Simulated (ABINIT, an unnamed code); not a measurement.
# Aluminum (Fm-3m): electron-phonon coupling, part 6 of 6

How strong is the electron-phonon coupling in Aluminum (Fm-3m)?

ABINIT 10.8.3; DFT PBE, scalar-relativistic, plane waves, PseudoDojo norm-conserving pseudopotentials.

So far, electron-phonon coupling constant: step 10 (electron-phonon sums) 0.533; step 11 (integration Gaussian, broadening 0.005 Ha) 0.572; step 12 (integration Gaussian, broadening 0.01 Ha) 0.472. Also logarithmic mean frequency weighted by the coupling (K): step 10 296; step 11 294; step 12 298.

## (14) The same in the unnamed code

A second program on the same cell, potentials, cutoff and meshes tests the implementation of the phonon response, not its convergence. Its couplings are summed in its own way.

This step: DFT PBE, scalar-relativistic, plane waves, PseudoDojo norm-conserving pseudopotentials (unnamed code).

The input, input.yaml:

```yaml
crystal:
  lattice:
    - [0.0, 2.0193645865, 2.0193645865]
    - [2.0193645865, 0.0, 2.0193645865]
    - [2.0193645865, 2.0193645865, 0.0]
  atoms:
    - { symbol: Al, position: [0.0, 0.0, 0.0] }
kpoints:
  mp_grid: { grid: [12, 12, 12] }
hamiltonian:
  xc: pbe
  pseudopotentials: { kind: nc, accuracy: standard }
scf:
  occupations: { method: gaussian, width: 0.27211 }
output:
  eigenvalues: true
basis:
  ecutwfc: 435.382
phonons:
  method: dfpt
  qmesh: [6, 6, 6]
  temperatures: { t_max: 1000, t_step: 50 }
  qpath:
    path:
      - [[0.0, 0.0, 0.0], [0.5, 0.0, 0.5], [0.625, 0.25, 0.625]]
      - [[0.375, 0.375, 0.75], [0.0, 0.0, 0.0], [0.5, 0.5, 0.5], [0.5, 0.25, 0.75], [0.5, 0.0, 0.5]]
    npoints: 10
  electrical_resistivity: { temperatures: [77, 300], mesh: [24, 24, 24] }
```

Run with:

```sh
$ dft run input.yaml --threads 4 --pin off --max-ram 8192MiB --backend cpu --events-out ev --progress --plain --runs-dir out
```

Numbers of over 12 decimals in the logs are rounded to 6 here.

The log of the run:

```text
Warning: basis.ecutwfc = 435.382 eV is below the records' recommended 544.227725 eV, and the density's cutoff is lower with it unless basis.ecutrho_ratio is high enough to keep the records' density cutoff: compare with a run at a higher cutoff
Engine: dft, x86_64-unknown-linux-gnu
Pseudopotentials: kind: nc
Pseudopotential: Al, nc, valence charge 3, recommended cutoff 544.227725 eV (normal), Al.nc.paw (PseudoDojo's, or run here from an input of PseudoDojo's; its table is named by hamiltonian.pseudopotentials.accuracy)
Functional definition: PBE
  parameter kappa = 0.804
  parameter beta = 0.066725
  exchange = pbe_x(kappa = kappa, mu = beta*pi^2/3)
  correlation = pbe_c(beta = beta)
Crystal: 1 atoms, lattice volume = 16.469 Å³
Basis set: ecut = 435.382 eV, 331 PW (Γ), exchange–correlation on 40×40×40 points (8 copies of the dense FFT grid, shifted against one another)
Bands: 6, of which v1, the nominal top of the filled ones, is band 2 counted from 1 (1 counted from 0)
Symmetry: 48 space group operations
k-points: 72 of 1728
Non-local potential: Al, projectors of the file, l = 0: 2, l = 1: 2, l = 2: 2
Initial density: superposition of atomic densities (chi_scale 0.1, normalization cell)
Initial wavefunctions: pseudopotential atomic-orbital guess
Functional: x = pbe(κ = 0.804, μ = 0.219515), c = pbe(β = 0.066725)
SCF iter   1: F=—  HF=-63.097807 eV  |F-HF|=—  |Δ(HF+E_count)|=         —  Δρ=2.19e-2  dr2=7.84e-2  ethr=3.10e-3  ⟨swp⟩=4.6  Hψ=3575  notcnv=0
preconditioner: auto → none  [metal: Δε(μ)=0.171 eV  Ē_g=13.274 eV  σ=0.272 eV  W_gap=0.33  n_scr=0 (ndim 8)  ℏωp=15.8 eV  f_vac=0.000  D(μ)=0.40/eV (n_scr^D=0)]
SCF iter   2: F=—  HF=-63.081458 eV  |F-HF|=—  |Δ(HF+E_count)|=   1.63e-2  Δρ=1.05e-2  dr2=1.77e-2  ethr=2.61e-3  ⟨swp⟩=1.0  Hψ=1008  notcnv=0
SCF iter   3: F=—  HF=-63.076658 eV  |F-HF|=—  |Δ(HF+E_count)|=   4.80e-3  Δρ=1.93e-4  dr2=6.33e-6  ethr=5.89e-4  ⟨swp⟩=1.0  Hψ=403  notcnv=0
SCF iter   4: F=—  HF=-63.076672 eV  |F-HF|=—  |Δ(HF+E_count)|=   1.39e-5  Δρ=1.95e-5  dr2=1.69e-8  ethr=2.11e-7  ⟨swp⟩=2.2  Hψ=533  notcnv=0
SCF iter   5: F=—  HF=-63.076673 eV  |F-HF|=—  |Δ(HF+E_count)|=   6.47e-7  Δρ=3.19e-6  dr2=6.80e-10  ethr=5.64e-10  ⟨swp⟩=2.1  Hψ=513  notcnv=0
SCF iter   6: F=-63.076673 eV  HF=-63.076673 eV  |F-HF|=1.24e-12  |Δ(HF+E_count)|=  8.15e-10  Δρ=1.54e-7  dr2=3.60e-12  ethr=1.00e-12  ⟨swp⟩=5.9  Hψ=1963  notcnv=0
SCF 1 converged in 6 iterations: F = -63.076673 eV  dr2 = 3.60e-12
NSCF: frozen V_eff on 72 k-points
NSCF: frozen V_eff on 163 k-points
DFPT response loops at q = (0, 0, 0) (fractional): preconditioner auto → Kerker (q_TF=auto, 2.054 Å⁻¹) (partly filled bands, converged f_vac=0.000); β = 1.00, the filter's whole step (`scf.mixing.beta` (0.50) is not read by the response loops under this deck's `scf.mixing.preconditioner`; to damp them name `kerker` or `kerker_dos`, under which they read `scf.mixing.beta`, and type it under 1.00, their step now; both keys bind the ground state too); Broyden in place of MSR1
NSCF: frozen V_eff on 1872 k-points
DFPT response loops at q = (0, 0, 0.166667) (fractional): mixed as the last ones told, above
NSCF: frozen V_eff on 1872 k-points
DFPT response loops at q = (0, 0, 0.333333) (fractional): mixed as the last ones told, above
NSCF: frozen V_eff on 952 k-points
DFPT response loops at q = (0, 0, -0.5) (fractional): mixed as the last ones told, above
NSCF: frozen V_eff on 1020 k-points
DFPT response loops at q = (0, 0.166667, 0.166667) (fractional): mixed as the last ones told, above
NSCF: frozen V_eff on 3456 k-points
DFPT response loops at q = (0, 0.166667, 0.333333) (fractional): mixed as the last ones told, above
NSCF: frozen V_eff on 3456 k-points
DFPT response loops at q = (0, 0.166667, -0.5) (fractional): mixed as the last ones told, above
NSCF: frozen V_eff on 3456 k-points
DFPT response loops at q = (0, 0.166667, -0.333333) (fractional): mixed as the last ones told, above
NSCF: frozen V_eff on 1872 k-points
DFPT response loops at q = (0, 0.166667, -0.166667) (fractional): mixed as the last ones told, above
NSCF: frozen V_eff on 1020 k-points
DFPT response loops at q = (0, 0.333333, 0.333333) (fractional): mixed as the last ones told, above
NSCF: frozen V_eff on 3456 k-points
DFPT response loops at q = (0, 0.333333, -0.5) (fractional): mixed as the last ones told, above
NSCF: frozen V_eff on 1872 k-points
DFPT response loops at q = (0, 0.333333, -0.333333) (fractional): mixed as the last ones told, above
NSCF: frozen V_eff on 560 k-points
DFPT response loops at q = (0, -0.5, -0.5) (fractional): mixed as the last ones told, above
NSCF: frozen V_eff on 1872 k-points
DFPT response loops at q = (0.166667, 0.333333, -0.5) (fractional): mixed as the last ones told, above
NSCF: frozen V_eff on 3456 k-points
DFPT response loops at q = (0.166667, 0.333333, -0.333333) (fractional): mixed as the last ones told, above
NSCF: frozen V_eff on 1020 k-points
DFPT response loops at q = (0.166667, -0.5, -0.333333) (fractional): mixed as the last ones told, above
SCF iter   1: F=—  HF=-63.097807 eV  |F-HF|=—  |Δ(HF+E_count)|=         —  Δρ=2.19e-2  dr2=7.84e-2  ethr=3.10e-3  ⟨swp⟩=4.6  Hψ=3575  notcnv=0
SCF iter   2: F=—  HF=-63.081458 eV  |F-HF|=—  |Δ(HF+E_count)|=   1.63e-2  Δρ=1.05e-2  dr2=1.77e-2  ethr=2.61e-3  ⟨swp⟩=1.0  Hψ=1008  notcnv=0
SCF iter   3: F=—  HF=-63.076658 eV  |F-HF|=—  |Δ(HF+E_count)|=   4.80e-3  Δρ=1.93e-4  dr2=6.33e-6  ethr=5.89e-4  ⟨swp⟩=1.0  Hψ=403  notcnv=0
SCF iter   4: F=—  HF=-63.076672 eV  |F-HF|=—  |Δ(HF+E_count)|=   1.39e-5  Δρ=1.95e-5  dr2=1.69e-8  ethr=2.11e-7  ⟨swp⟩=2.2  Hψ=533  notcnv=0
SCF iter   5: F=—  HF=-63.076673 eV  |F-HF|=—  |Δ(HF+E_count)|=   6.47e-7  Δρ=3.19e-6  dr2=6.80e-10  ethr=5.64e-10  ⟨swp⟩=2.1  Hψ=513  notcnv=0
SCF iter   6: F=-63.076673 eV  HF=-63.076673 eV  |F-HF|=1.24e-12  |Δ(HF+E_count)|=  8.15e-10  Δρ=1.55e-7  dr2=3.60e-12  ethr=1.00e-12  ⟨swp⟩=1.9  Hψ=1126  notcnv=0
SCF 2 converged in 6 iterations: F = -63.076673 eV  dr2 = 3.60e-12
NSCF: frozen V_eff on 72 k-points
NSCF: frozen V_eff on 413 k-points
[...]
SCF converged after 6 iterations
Free energy (F): -63.076673 eV
Harris-Foulkes:  -63.076673 eV  (|F-HF|=1.24e-12)
Internal energy: -63.062233 eV  (E = F + TS)
E sigma→0 (E₀):  -63.069453 eV
Entropy (-TS):   -0.014440 eV (-14.440 meV/atom)
Fermi energy:    7.854431 eV
--- Per-component energies (eV) ---
  E_band       = 10.553472
  E_kinetic    = 23.261214
  E_local      = 6.374262  (includes V_loc(G=0)·N_el)
  E_nonlocal   = 10.252975
  E_hartree    = 0.100694
  E_xc         = -29.490678
  E_vxc        = -29.536367  (∫ρ·V_xc dr)
  E_ewald      = -73.560701
[...]
--- Phonons (Γ-DFPT): 1 representative perturbation + reference (Σ response iterations 4) ---
  ASR residual: 1.060e-4 → 0.000e0 eV/Å²; symmetrization residual: 2.711e-20 eV/Å²
  ASR residual per site (eV/Å²): 1.06e-4
  Γ frequencies (cm⁻¹): 0.00 0.00 0.00
--- Phonons (arbitrary-q DFPT): 16 irreducible q on the 6×6×6 mesh ---
  q = [0.0000, 0.0000, 0.0000] (star 1, of the zone-centre solve; hermiticity 2.44e-27, symmetrization 6.40e-16): 0.00 0.00 0.00
  q = [0.0000, 0.0000, 0.1667] (star 8, 1 solved perturbation on 936 of 1728 k-point pairs; hermiticity 3.74e-14, symmetrization 2.73e-14, the responses' own estimated error 6.5e-8 eV/Å²): 77.32 77.32 159.37
  q = [0.0000, 0.0000, 0.3333] (star 8, 1 solved perturbation on 936 of 1728 k-point pairs; hermiticity 3.47e-11, symmetrization 1.73e-11, the responses' own estimated error 1.9e-7 eV/Å²): 130.80 130.80 276.36
  q = [0.0000, 0.0000, -0.5000] (star 4, 1 solved perturbation on 476 of 1728 k-point pairs; hermiticity 2.16e-11, symmetrization 1.08e-11, the responses' own estimated error 1.4e-7 eV/Å²): 140.13 140.13 312.30
  q = [0.0000, 0.1667, 0.1667] (star 6, 2 solved perturbations in 804 linear systems a pass and spin channel, the states on 510 of 1728 k-point pairs; hermiticity 3.06e-15, symmetrization 7.75e-16, the responses' own estimated error 8.2e-8 eV/Å²): 95.03 95.03 171.23
  q = [0.0000, 0.1667, 0.3333] (star 24, 2 solved perturbations in 2664 linear systems a pass and spin channel, the states on 1728 of 1728 k-point pairs; hermiticity 2.27e-10, symmetrization 1.94e-11, the responses' own estimated error 1.4e-7 eV/Å²): 140.22 154.19 253.78
  q = [0.0000, 0.1667, -0.5000] (star 24, 2 solved perturbations in 2664 linear systems a pass and spin channel, the states on 1728 of 1728 k-point pairs; hermiticity 1.42e-10, symmetrization 4.91e-11, the responses' own estimated error 1.1e-7 eV/Å²): 155.72 193.69 302.38
  q = [0.0000, 0.1667, -0.3333] (star 24, 2 solved perturbations in 2664 linear systems a pass and spin channel, the states on 1728 of 1728 k-point pairs; hermiticity 6.48e-11, symmetrization 1.12e-11, the responses' own estimated error 1.4e-7 eV/Å²): 152.59 195.77 293.40
  q = [0.0000, 0.1667, -0.1667] (star 12, 2 solved perturbations in 1446 linear systems a pass and spin channel, the states on 936 of 1728 k-point pairs; hermiticity 1.75e-15, symmetrization 2.06e-15, the responses' own estimated error 9.0e-8 eV/Å²): 118.36 143.48 219.20
  q = [0.0000, 0.3333, 0.3333] (star 6, 2 solved perturbations in 804 linear systems a pass and spin channel, the states on 510 of 1728 k-point pairs; hermiticity 6.92e-12, symmetrization 2.95e-12, the responses' own estimated error 1.4e-7 eV/Å²): 161.60 161.60 263.56
  q = [0.0000, 0.3333, -0.5000] (star 24, 2 solved perturbations in 2664 linear systems a pass and spin channel, the states on 1728 of 1728 k-point pairs; hermiticity 8.91e-11, symmetrization 3.92e-11, the responses' own estimated error 1.5e-7 eV/Å²): 185.48 221.20 300.90
  q = [0.0000, 0.3333, -0.3333] (star 12, 2 solved perturbations in 1446 linear systems a pass and spin channel, the states on 936 of 1728 k-point pairs; hermiticity 8.92e-11, symmetrization 4.59e-11, the responses' own estimated error 1.4e-7 eV/Å²): 180.24 275.93 279.05
  q = [0.0000, -0.5000, -0.5000] (star 3, 2 solved perturbations in 443 linear systems a pass and spin channel, the states on 280 of 1728 k-point pairs; hermiticity 1.81e-11, symmetrization 1.49e-11, the responses' own estimated error 1.2e-7 eV/Å²): 196.09 196.09 331.59
  q = [0.1667, 0.3333, -0.5000] (star 24, 3 solved perturbations on 936 of 1728 k-point pairs; hermiticity 1.53e-10, symmetrization 6.98e-12, the responses' own estimated error 1.2e-7 eV/Å²): 175.33 210.98 290.44
  q = [0.1667, 0.3333, -0.3333] (star 24, 2 solved perturbations in 2604 linear systems a pass and spin channel, the states on 1728 of 1728 k-point pairs; hermiticity 4.03e-11, symmetrization 9.24e-13, the responses' own estimated error 1.2e-7 eV/Å²): 187.32 250.01 292.93
  q = [0.1667, -0.5000, -0.3333] (star 12, 3 solved perturbations on 510 of 1728 k-point pairs; hermiticity 1.01e-11, symmetrization 6.56e-12, the responses' own estimated error 2.0e-7 eV/Å²): 213.13 235.46 286.95
  sum rule: each row above includes the acoustic sum rule's correction from the zone centre's row sums; it moved no ω² by more than (1.03 cm⁻¹)²
  mesh force constants: q→R imaginary residual 1.30e-16; ASR residual 1.060e-4 → 0.000e0 eV/Å²; symmetrization residual 5.329e-15 eV/Å²
  interpolated dispersion: 62 rows × 3 modes
  density of states and harmonic sums: on the 30×30×30 q-mesh, interpolated from the force constants of a 6×6×6 supercell (no non-analytic term)
  largest difference from the sums on the solved wave vectors: F 3.51e-3 eV, S 4.70e-6 and C_V 1.19e-6 eV/K
  zero-point energy: 0.038893 eV/cell   skipped modes (ω ≤ 0): 3   left out of the sums: 3.70e-5 of the cell's modes: C_V's classical limit lies that fraction below 3 k_B per atom; for a crystal, a wire or a layer, F and S can be off by more, and a phonons.interpolated_qmesh denser along its periods is the remedy for the sampling
--- Electrical resistivity: potentials and phonons of a 6×6×6 supercell ---
  scattering by harmonic phonons alone, with no dipole-dipole term; scattering by other electrons, impurities, surfaces and spin disorder is left out, and so is spin–orbit coupling
  the resistivity is that of a variational response, whose dependence on the energy is improved iteratively
  at the Fermi level of each mesh (of a tensor a third of its trace):
           mesh   spin    states/(eV spin)  plasma energy (eV)         λ      λ_tr    ħω_log (meV)
       24×24×24                     0.2021             12.5431    0.4383    0.3562          24.448
       12×12×12                     0.1834             12.2577    0.3942    0.3157          25.081
          6×6×6                     0.1808             10.4234    0.3786    0.3213          26.162
  resistivity on the deck's mesh, µΩ·cm:
     T (K)       trace/3  mesh converged            xx            yy            zz    lowest order   relaxation time
     77.00     2.1197e-1              no     2.1197e-1     2.1197e-1     2.1197e-1       2.6947e-1         2.2200e-1
    300.00      2.4770e0              no      2.4770e0      2.4770e0      2.4770e0        2.5167e0          2.9791e0
  mean free path at 77 K (of a tensor a third of its trace): 300 nm by what each carries, 236 by the Fermi surface alone
  Hall coefficient in a weak field at 77 K (a third of the trace): -2.824e-11 m³/C (as a tensor it moves by 3.1 % between the two finest meshes); by each state's relaxation time: -3.426e-11 m³/C; by a constant relaxation time: -1.814e-11 m³/C
  mean free path at 300 K (of a tensor a third of its trace): 21.3 nm by what each carries, 20.2 by the Fermi surface alone
  Hall coefficient in a weak field at 300 K (a third of the trace): -3.094e-11 m³/C (as a tensor it moves by 2.0 % between the two finest meshes); by each state's relaxation time: -3.717e-11 m³/C; by a constant relaxation time: -1.763e-11 m³/C
  the resistivity times a path that all electrons share, by the Fermi surface of the deck's mesh alone (a third of the trace): 5.002e-16 Ω·m²
  not converged in the mesh (λ; λ_tr; the resistivity at 77 K by 8.87 %; the resistivity at 300 K by 7.37 %): between neighbouring meshes, the two finest first, λ moves by 10.06 % and 3.97 %, λ_tr by 11.37 % and 1.80 % and the resistivity by up to 8.87 % and 38.65 %; an estimate, no bound, puts it up to 2.1e-7 % above the Boltzmann equation's exact value after up to 4 iterations (at most 30 are made, fewer where the estimate is under 1.0e-6 % of each spin channel's own resistivity)
  vibrations of 216 cells: unjudged by the run; compare a larger repeat
  the changes of the potential over all sites missed a rigid shift's by 0.00 % (the site terms' by 0.00 %)
  at the force constants' own smearing the fine mesh and the k-points of their solves give squared frequencies that differ by 8.3 % of the larger at the most, at (0, 0.3333, 0.3333)
```

Wall time 2.8 min (4 threads of Intel Xeon Platinum 8375C at 2.90GHz (Ice Lake), shared host); peak memory 5.3 GiB.

Read from the output:

- sum-rule residual before enforcement: 1.06e-4 eV/Å²
- mean frequency: 209.1 cm⁻¹
- Debye temperature (second moment): 406 K
- logarithmic mean frequency: 198.3 cm⁻¹
- electron-phonon coupling constant: 0.4383
- logarithmic mean frequency weighted by the coupling: 283.7 K
- zero-point energy per atom: 38.89 meV
- heat capacity at 300 K: 22.81 J/(mol atoms K)
- vibrational entropy at 300 K: 27.30 J/(mol atoms K)

Table of alpha^2 F by phonon energy; read off at these points:

```csv
phonon energy (meV),alpha^2 F
2,3.4e-4
4,0.00330
6,0.00852
8,0.0148
10,0.0221
12,0.0304
14,0.0406
16,0.0565
18,0.125
20,0.155
22,0.183
24,0.243
26,0.173
28,0.183
30,0.219
32,0.236
34,0.265
36,0.705
38,0.280
```

## (15) The two compared: ABINIT PseudoDojo and the unnamed code, PseudoDojo

Worked out from the results:

```yaml
root_mean_square_difference: 0 cm⁻¹
largest_difference: 0.01 cm⁻¹
root_mean_square_difference_on_the_path: 0 cm⁻¹
largest_difference_on_the_path: 0.1 cm⁻¹
```

The two runs side by side. Further quantities:

```csv
quantity,ABINIT PseudoDojo,"unnamed code, PseudoDojo"
λ,0.5333,0.438
ω_log (K),295.9,283.7
```

The interpolated bands of the two lie on top of each other.

At the solved wavevectors the largest difference (acoustic modes at Γ apart) is 0.003 % of the highest mode; λ differs by 22 %.

## (16) Outcome

* space group after relaxation: Fm-3m
* volume per atom: 16.5 Å³
* q mesh: 6×6×6
* lowest mode on the q mesh (acoustic ones at the zone centre apart): 77.3 cm⁻¹
* zero-point energy per atom: 38.9 meV
* heat capacity at 300 K: 22.8 J/(mol atoms K)
* vibrational entropy at 300 K: 27.3 J/(mol atoms K)
* electron-phonon coupling constant: 0.533
* logarithmic mean frequency weighted by the coupling: 295.9 K
* density of states at the Fermi level: 0.383 states/eV/cell
* imaginary modes on the q mesh: none
* largest difference from the unnamed code, PseudoDojo: 0.01 cm⁻¹

**Reading.** These meshes don't fix the electron-phonon coupling of Aluminum (Fm-3m): λ on the q mesh runs from 0.47 to 0.57 with the way of summing. Aluminum (Fm-3m) is dynamically stable on the 6×6×6 mesh; its spectrum reaches 332 cm⁻¹. λ is 0.53 by tetrahedra on the dense mesh and 0.44 by the unnamed code's sums without a broadening; neither is converged in the meshes. ABINIT PseudoDojo and the unnamed code, PseudoDojo agree to 0.01 cm⁻¹ (0.003 % of the highest mode compared) on all solved modes but the acoustic ones at Γ. These are harmonic frequencies at zero temperature: anharmonic shifts and linewidths and thermal expansion are left out. In a metal the frequencies hang on the k mesh and the smearing, most of all near Kohn anomalies. The unnamed code warns that the cutoff lies 20 % under the one recommended for these files; agreement at one cutoff is not convergence.

[Host names and launcher messages were left out of these logs when they were recorded.]

[Logs are printed without paths, hosts, clocks, repeated set-up lines and the standing remarks that a program may print on its own settings, such as how far it seeks lower states.]

[Hosts, paths, dates, database ids (printed as entryN), source tags and the programs' standing remarks are cut or masked in the printed files.]
